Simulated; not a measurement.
# EuZn2As2: parallel and opposed starts

Wanted: the moments of EuZn2As2 and the energy of each order that was tried.

Method: LDA with U = 6 eV on Eu f; plane-wave spin-polarised DFT, collinear, default PAW files, self-consistent single point.

Experimental background.

For EuZn2As2, trigonal (single crystal from Sn flux, 2 K), “Canted antiferromagnetic order in EuZn2As2 single crystals” (2022, pmc:9427830) gives, by VSM magnetization: moment (saturation moment per Eu) 7 μB [field-saturated moment, given as a rounded value matching the Eu2+ expectation].

Most raw output is cut from this account.

In doubt: couplings from runs with rigid moments are approximate, which bears on exchange couplings and what follows from them.

### Step 1. Set-up

The structure is trigonal, space group P-3m1 (No. 164). Conventional cell: a = 4.207 Å, b = 4.207 Å, c = 7.088 Å, α = 90.00°, β = 90.00°, γ = 120.00°. Nearest to Eu lie 6 As at 3.08 Å. Nearest to Zn lie 4 As at 2.53 to 2.59 Å. Nearest to As lie 4 Zn at 2.53 to 2.59 Å and 3 Eu at 3.08 Å. Farther neighbours are not listed.

### Step 2. Order 1, typed as ferro +

The first start has every moment pointing the same way.

Contents of input.yaml:

```yaml
crystal:
  lattice:
    - [4.2070070711, 0.0, 0.0]
    - [-2.1035035355, 3.6433749974, 0.0]
    - [0.0, 0.0, 7.0875974526]
  atoms:
    - { symbol: Eu, position: [0.0, 0.0, 0.0], spin: 7.0 }
    - { symbol: Zn, position: [0.66666667, 0.33333333, 0.36750673] }
    - { symbol: Zn, position: [0.33333333, 0.66666667, 0.63249327] }
    - { symbol: As, position: [0.66666667, 0.33333333, 0.73305313] }
    - { symbol: As, position: [0.33333333, 0.66666667, 0.26694687] }
magnetization:
  spin_polarized: true
kpoints:
  mp_grid: { grid: [12, 12, 6] }
hamiltonian:
  xc: lda
  hubbard:
    sites: [{ species: Eu, l: f, u_eff: 6.0 }]
    projectors: ortho-atomic
scf:
  occupations: { method: fermi_dirac, width: 0.1 }
  lower_state_search: "off"
checkpoint:
  write: ground.run
  compress: false
  write_wavefunctions: false
  write_every: 100000
```

Launch:

```bash
$ dft run input.yaml --threads 4 --pin off --max-ram 8192MiB --backend cpu --events-out ev --progress --plain --runs-dir out
```

The job ended after 25 s (4 threads of Arm Neoverse V1, shared host; peak memory 1.1 GiB).

Site moment by atom:

```csv
atom,site moment (μB)
Eu1,6.89
Zn2,-0.01
Zn3,-0.01
As4,-0.02
As5,-0.02
```

The run ends ferromagnetic, with moments up to 6.89 μB.

### Step 3. Run 2 (antiferro q=(0,1/2,0) +−)

Wavevectors q are in fractions of the reciprocal vectors of the first cell as typed.

Now an order with opposed moments, at the same cutoff and smearing.

This order needs a doubled cell of 10 atoms.

input.yaml, the sections that differ from step 2:

```yaml
crystal:
  lattice:
    - [4.2070070711, 0.0, 0.0]
    - [-4.207007071, 7.2867499948, 0.0]
    - [0.0, 0.0, 7.0875974526]
  atoms:
    - { symbol: Eu, position: [0.0, 0.0, 0.0], spin: 7.0 }
    - { symbol: Eu, position: [0.0, 0.5, 0.0], spin: -7.0 }
    - { symbol: Zn, position: [0.66666667, 0.166666665, 0.36750673] }
    - { symbol: Zn, position: [0.66666667, 0.666666665, 0.36750673] }
    - { symbol: Zn, position: [0.33333333, 0.333333335, 0.63249327] }
    - { symbol: Zn, position: [0.33333333, 0.833333335, 0.63249327] }
    - { symbol: As, position: [0.66666667, 0.166666665, 0.73305313] }
    - { symbol: As, position: [0.66666667, 0.666666665, 0.73305313] }
    - { symbol: As, position: [0.33333333, 0.333333335, 0.26694687] }
    - { symbol: As, position: [0.33333333, 0.833333335, 0.26694687] }
kpoints:
  mp_grid: { grid: [12, 6, 6] }
# magnetization, hamiltonian, scf, checkpoint: as in step 2
```

It took 67 s on 4 threads; peak memory 3.8 GiB.

Site moment by atom:

```csv
atom,site moment (μB)
Eu1,6.89
Eu2,-6.89
Zn3,0.00
Zn4,0.00
Zn5,0.00
Zn6,0.00
As7,0.00
As8,0.00
As9,0.00
As10,0.00
```

The run ends antiferromagnetic, with moments up to 6.89 μB, 0.749 meV an atom above the first run in free energy.

### Step 4. The states side by side

Lowest of the starts tried; no proof of the ground state. Ranking, by row:

| typed order | final state | order kept | energy over the lowest (meV an atom) | energy (meV a magnetic atom) | largest moment (μB) | net moment (μB a cell) | atoms |
| --- | --- | --- | --- | --- | --- | --- | --- |
| ferro + | ferromagnetic | yes | 0 | 0 | 6.89 | 6.994 | 5 |
| antiferro q=(0,1/2,0) +- | antiferromagnetic | yes | 0.749 | 3.743 | 6.89 | 0 | 10 |

### Step 5. Outcome

```json
{"lowest state found": "ferromagnetic (typed ferro +)", "largest site moment in that state": "6.89 μB", "net moment a cell in that state": "6.99 μB", "next state": "antiferromagnetic, 3.74 meV a magnetic atom higher"}
```

Of the runs that finished, the ferromagnetic state from the start «ferro +» lies lowest, with moments up to 6.89 μB, 3.7 meV a magnetic atom below the next, an antiferromagnetic state. The moments on Eu change by no more than 1 % between the orders, so they keep their size. A coupling run on the lowest state with moments reads a negative rotation (-0.26 meV a cell at q = (0.00, 0.00, -0.50) of its cell, a point of a coarse mesh), so another order, collinear or not, may lie lower; for orders in the ranking the self-consistent energies outweigh this reading.

What this leaves open: Only free energies at a smearing of 0.1 eV are compared; with states at the Fermi level the differences shift at zero width. Only 2 distinct collinear end states were compared; further patterns, canted and longer-period orders are not in the ranking. Computed site moments are spin alone, and a bulk measurement is set against the net moment of the parallel state; measured ones hold the orbital part as well. The cell is a computed entry of a database, at its computed volume; whether it is the phase that this substance takes at low temperature was not checked, so the results belong to this structure alone. The program's own search for lower states was off in the run that this rests on. The 4f shell is half filled, so it carries no orbital moment to first order.

Calculation against experiment:

| quantity | measured | LDA with U = 6 eV on Eu f |
| --- | --- | --- |
| moment (net of the parallel state, a Eu) (μB) | 7 | 6.99 (-0.1 %) |

Measured values from pmc:9427830 (2022).

Verdict: The moment is off by -0.1 %. No cell relaxation is part of this session.

[Logs and program files are shortened in this print: banners, set-up blocks, solver, clock and traceback lines can be left out without a mark of their own.]

[Logs are printed without paths, hosts, clocks, repeated set-up lines and the standing remarks that a program may print on its own settings, such as how far it seeks lower states.]

[Hosts, paths, dates, database ids (printed as entryN), source tags and the programs' standing remarks are cut or masked in the printed files.]

[Where a cell is said to come from a database of computed structures, the database is the Materials Project.]
